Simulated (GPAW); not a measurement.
# Core-hole calculation of the Ge K edge in Ge (Germanium, Fd-3m)

How does the Ge K edge of Ge (Germanium, Fd-3m) move when the bonds are compressed or stretched?

Program: GPAW 26.7.0. Level of theory: X-ray absorption from dipole matrix elements to empty bands, plane-wave PAW PBE. Results are calculated unless marked as measured.

## Step 1: Starting point

The structure is cubic, space group Fd-3m (No. 227). The conventional cell has a = 5.658 Å, b = 5.658 Å, c = 5.658 Å, α = 90.00°, β = 90.00°, γ = 90.00°. Nearest to Ge lie 4 Ge at 2.45 Å.

## Step 2: The field without a hole

The ground state comes first: it tells whether the system has a gap, which decides how the excited electron is treated.

Contents of scf.py:

```python
import numpy as np
from ase import Atoms
from ase.parallel import parprint, paropen
from gpaw import GPAW, PW, FermiDirac, Mixer, MixerDif, setup_paths
from gpaw.test import gen
setup_paths.insert(0, '.')
gen('Ge', name='nch1s', xcname='PBE', corehole=(1, 0, 0), write_xml=True)
from gpaw.mpi import world
world.barrier()

atoms = Atoms('Ge2',
    cell=[[0, 2.82891, 2.82891],
     [2.82891, 0, 2.82891],
     [2.82891, 2.82891, 0]],
    scaled_positions=[[0.75, 0.75, 0.75],
     [0.5, 0.5, 0.5]],
    pbc=True)
atoms.calc = calc = GPAW(legacy_gpaw=True, mode=PW(430, force_complex_dtype=True), xc='PBE', setups={0: 'nch1s'},
    kpts={'size': (8, 8, 8), 'gamma': True}, occupations=FermiDirac(0.05),
    charge=0, mixer=Mixer(0.1, 5, 50), maxiter=150,
    convergence={'density': 0.0001, 'eigenstates': 1e-6}, txt='scf.txt')
energy = atoms.get_potential_energy() + calc.get_reference_energy()
ef = calc.get_fermi_level()
out = dict(energy=energy, fermi=ef, forces=atoms.get_forces().tolist())
parprint(f'all-electron energy {energy:.4f} eV, Fermi level {ef:.4f} eV')
ev = np.array([[calc.get_eigenvalues(k, s) for k in range(len(calc.get_ibz_k_points()))] for s in range(calc.get_number_of_spins())])
out['homo'], out['lumo'], out['counts'] = ev[ev < ef].max(), ev[ev > ef].min(), sorted(set((ev < ef).sum((0, 2)).tolist()))
out['filled'] = (ev[:, 0] < ef).sum(1).tolist()
import json
with paropen('out.json', 'w') as f:
    json.dump(out, f)
```

The run is started by

```sh
OMP_NUM_THREADS=1 mpirun -n 4 gpaw python scf.py
```

Numbers of over 12 decimals in the logs are rounded to 6 here.

The program printed:

```text
Input parameters:
  convergence: {density: 0.0001,
                eigenstates: 1e-06}
  kpts: {gamma: True,
         size: (8, 8, 8)}
  maxiter: 150
  mixer: {backend: pulay,
          beta: 0.1,
          method: separate,
          nmaxold: 5,
          weight: 50}
  mode: {ecut: 430.0,
         force_complex_dtype: True,
         name: pw}
  occupations: {fixmagmom: False,
                name: fermi-dirac,
                width: 0.05}
  setups: {0: nch1s}
  xc: PBE

Initialize ...

[... PAW data sets ...]

Reference energy: -114195.276492  # eV

Spin-paired calculation

[... convergence settings ...]
Symmetries present (total): 24
  [... symmetry matrices ...]

512 k-points: 8 x 8 x 8 Monkhorst-Pack grid + [1/16,1/16,1/16]
29 k-points in the irreducible part of the Brillouin zone
       k-points in crystal coordinates                weights
   0:     0.00000000    0.00000000    0.00000000          1/512
   1:     0.12500000    0.12500000    0.00000000          6/512
   2:     0.12500000    0.12500000    0.12500000          8/512
   3:     0.25000000    0.12500000    0.12500000         12/512
   4:     0.25000000    0.25000000    0.00000000          6/512
   5:     0.25000000    0.25000000    0.12500000         24/512
   6:     0.25000000    0.25000000    0.25000000          8/512
   7:     0.37500000    0.25000000   -0.37500000         24/512
   8:     0.37500000    0.25000000    0.12500000         24/512
   9:     0.37500000    0.25000000    0.25000000         24/512
          ...
  28:     0.50000000    0.50000000    0.50000000          4/512

Wave functions: Plane wave expansion
  Cutoff energy: 430.000 eV
  Number of coefficients (min, max): 902, 941
  Pulay-stress correction: 0.000000 eV/Ang^3 (de/decut=0.000000)
  Using FFTW library
  Wavefunction extrapolation:
    Improved wavefunction reuse through dual PAW basis

Occupation numbers: Fermi-Dirac:
  width: 0.0500  # eV

Eigensolver
   Davidson(niter=2)

Densities:
  Coarse grid: 20*20*20 grid
  Fine grid: 40*40*40 grid
  Total Charge: 0.000000

Density mixing:
  Method: separate
  Backend: pulay
  Linear mixing parameter: 0.1
  old densities: 5
  Width of damping distribution: 1.1
  Damping of long wavelength oscillations: 50

[... Hamiltonian set-up ...]
Number of atoms: 2
Number of atomic orbitals: 8
Number of bands in calculation: 8
Number of valence electrons: 8
Bands to converge: occupied

... initialized

Initializing position-dependent things.

Density initialized from atomic densities
Creating initial wave functions:
  8 bands from LCAO basis set

           Ge

       Ge

Atomic positions and initial magnetic moments

Positions:
   0 Ge     4.243365    4.243365    4.243365    ( 0.0000,  0.0000,  0.0000)
   1 Ge     2.828910    2.828910    2.828910    ( 0.0000,  0.0000,  0.0000)

Unit cell:
           periodic     x           y           z      points  spacing
  1. axis:    yes    0.000000    2.828910    2.828910    20     0.1633
  2. axis:    yes    2.828910    0.000000    2.828910    20     0.1633
  3. axis:    yes    2.828910    2.828910    0.000000    20     0.1633

  Lengths:   4.000683   4.000683   4.000683
  Angles:   60.000000  60.000000  60.000000

Effective grid spacing dv^(1/3) = 0.1782

iter:   1    -9.022567
iter:   2    -9.017709   -2.47  -0.89
iter:   3    -9.003938   -2.07  -0.93
iter:   4    -8.996073   -3.50  -1.41
iter:   5    -9.007900   -3.50  -1.67
iter:   6    -8.990431   -2.98  -1.43
iter:   7    -8.990451   -4.47  -3.17
iter:   8    -8.990481c  -5.51  -3.25
iter:   9    -8.990462c  -5.51  -2.84
iter:  10    -8.990462c  -6.73c -3.48
iter:  11    -8.990462c  -7.43c -3.58
iter:  12    -8.990461c  -6.95c -3.45
iter:  13    -8.990461c  -9.00c -4.59c

Converged after 13 iterations.

Dipole moment: (3.661569, 3.661569, 3.661569) |e|*Ang

Energy contributions relative to reference atoms: (reference = -114195.276492)

Kinetic:        +26.190859
Potential:      -23.370735
External:        +0.000000
XC:             -11.818937
Entropy (-ST):   -0.000671
Local:           +0.008689
SIC:             +0.000000
--------------------------
Free energy:     -8.990796
Extrapolated:    -8.990461

Showing only first 2 kpts
 Kpt  Band  Eigenvalues  Occupancy
  0     2      5.97959    1.57019
  0     3      5.97959    1.57019
  0     4      6.07031    0.74632
  0     5      8.53821    0.00000

  1     2      5.10185    2.00000
  1     3      5.10185    2.00000
  1     4      7.88812    0.00000
  1     5      8.26625    0.00000

Fermi level: 6.04437

Gap: 0.091 eV
Transition (v -> c):
  (s=0, k=0, n=3, [0.00, 0.00, 0.00]) -> (s=0, k=0, n=4, [0.00, 0.00, 0.00])
No difference between direct/indirect transitions

Forces in eV/Ang:
  0 Ge   -0.00000    0.00000    0.00000
  1 Ge   -0.00000   -0.00000   -0.00000
Scalar-relativistic atomic PBE calculation for Ge (Germanium, Z=32)
Core hole in 1s state (1s occupation: 2.0)
600 radial gridpoints.
|------------------------------------------------|
|------------------------------------------------|
[... the atom generator's iteration count ...]

Energy contributions:
-------------------------
Kinetic:    +2135.487921
XC:           -79.488075
Potential:  -4154.299381
-------------------------
Total:      -2098.299535

state      eigenvalue         ekin         rmax
-----------------------------------------------
1s^2.0 :  -402.578067   516.570767        0.031
2s^2.0 :   -50.392047    99.313451        0.176
2p^6.0 :   -44.053847    96.683337        0.141
3s^2.0 :    -6.189055    22.627798        0.542
3p^6.0 :    -4.249364    20.218859        0.543
3d^10.0:    -1.077204    14.952205        0.504
4s^2.0 :    -0.430924     2.451414        1.743
4p^2.0 :    -0.143178     1.312922        2.215
-----------------------------------------------
(units: Bohr and Hartree)

Generating PAW setup
Kinetic energy of the core from tauc = 2151.385550597774
Cutoffs:
rc(s)=1.900
rc(p)=1.900
rc(d)=1.900
rc(vbar)=1.710
rc(comp)=1.900
rc(nct)=1.900

Kinetic energy of the core states: 2127.959251
Charge: 0.0
Core electrons: 28.0
Valence electrons: 4.0
Pseudo-core charge: 2.332937
Shape function alpha=2.770
Pseudo-electron charge 6.567562
state    eigenvalue         norm
--------------------------------
4s(2) :    -0.430924     1.107261
*s    :     0.569076
4p(2) :    -0.143178     1.010051
*p    :     0.856822
*d    :     0.000000
--------------------------------

Diagonalizing with gridspacing h=0.050

state   all-electron     PAW
-------------------------------
4s:      -0.430924    -0.431199
4p:      -0.143178    -0.143361
*d:                    0.031896
*f:                    0.067241
-------------------------------
all-electron energy -114204.2670 eV, Fermi level 6.0444 eV
```

The job ended after 4.4 s (4 MPI ranks of Intel Xeon 6975P-C (Granite Rapids), shared host; peak memory 0.16 GiB).

The mesh shows a gap of only 0.09 eV, so the system is treated as a metal and the core electron is put at the Fermi level (neutral cell).

## Step 3: Supercell without a hole, the energy reference

The photon energy needs a difference of total energies, so the cell and mesh of the coming hole run are first run without a hole.

scf.py, as its differences from that of step 2:

```diff
@@ -10,11 +10,17 @@
 
-atoms = Atoms('Ge2',
-    cell=[[0, 2.82891, 2.82891],
-     [2.82891, 0, 2.82891],
-     [2.82891, 2.82891, 0]],
+atoms = Atoms('Ge8',
+    cell=[[0, 0, 5.65782],
+     [5.65782, 0, 0],
+     [0, 5.65782, 0]],
     scaled_positions=[[0.75, 0.75, 0.75],
-     [0.5, 0.5, 0.5]],
+     [0.75, 0.25, 0.25],
+     [0.25, 0.25, 0.75],
+     [0.25, 0.75, 0.25],
+     [0.5, 0.5, 0.5],
+     [0.5, 0, 0],
+     [0, 0, 0.5],
+     [0, 0.5, 0]],
     pbc=True)
 atoms.calc = calc = GPAW(legacy_gpaw=True, mode=PW(430, force_complex_dtype=True), xc='PBE', setups={0: 'nch1s'},
-    kpts={'size': (8, 8, 8), 'gamma': True}, occupations=FermiDirac(0.05),
+    kpts={'size': (3, 3, 3), 'gamma': True}, occupations=FermiDirac(0.1),
     charge=0, mixer=Mixer(0.1, 5, 50), maxiter=150,
```

The program printed:

```text
Input parameters:
  convergence: {density: 0.0001,
                eigenstates: 1e-06}
  kpts: {gamma: True,
         size: (3, 3, 3)}
  maxiter: 150
  mixer: {backend: pulay,
          beta: 0.1,
          method: separate,
          nmaxold: 5,
          weight: 50}
  mode: {ecut: 430.0,
         force_complex_dtype: True,
         name: pw}
  occupations: {fixmagmom: False,
                name: fermi-dirac,
[...]
4s(2) :    -0.430924     1.107261
*s    :     0.569076
4p(2) :    -0.143178     1.010051
*p    :     0.856822
*d    :     0.000000
--------------------------------

Diagonalizing with gridspacing h=0.050

state   all-electron     PAW
-------------------------------
4s:      -0.430924    -0.431199
4p:      -0.143178    -0.143361
*d:                    0.031896
*f:                    0.067241
-------------------------------
all-electron energy -456816.8948 eV, Fermi level 6.0859 eV
[key lines of the parts left out:]
Converged after 12 iterations.
Dipole moment: (0.000003, 0.000003, 0.000003) |e|*Ang
Free energy:    -35.805762
Fermi level: 6.08590
```

The job ended after 5.2 s (4 MPI ranks; peak memory 0.18 GiB).

Reference energy: -456816.895 eV with the cores included.

(Part 1 of 3 ends here.)

[Banner, clock and machine lines of the logs are left out without a mark of their own.]

[Logs are printed without paths, hosts, clocks, repeated set-up lines and the standing remarks that a program may print on its own settings, such as how far it seeks lower states.]

[Hosts, paths, dates, database ids (printed as entryN), source tags and the programs' standing remarks are cut or masked in the printed files.]

[Lists of maxima count a maximum above −3 eV only where it reaches 4 % of the highest in the window and stands out from its surroundings by 2 % of it (1.5 % where it reaches 55 %); shoulders and weaker maxima are passed over, and of the rest the first, up to two pre-edge ones and the few strongest are named.]
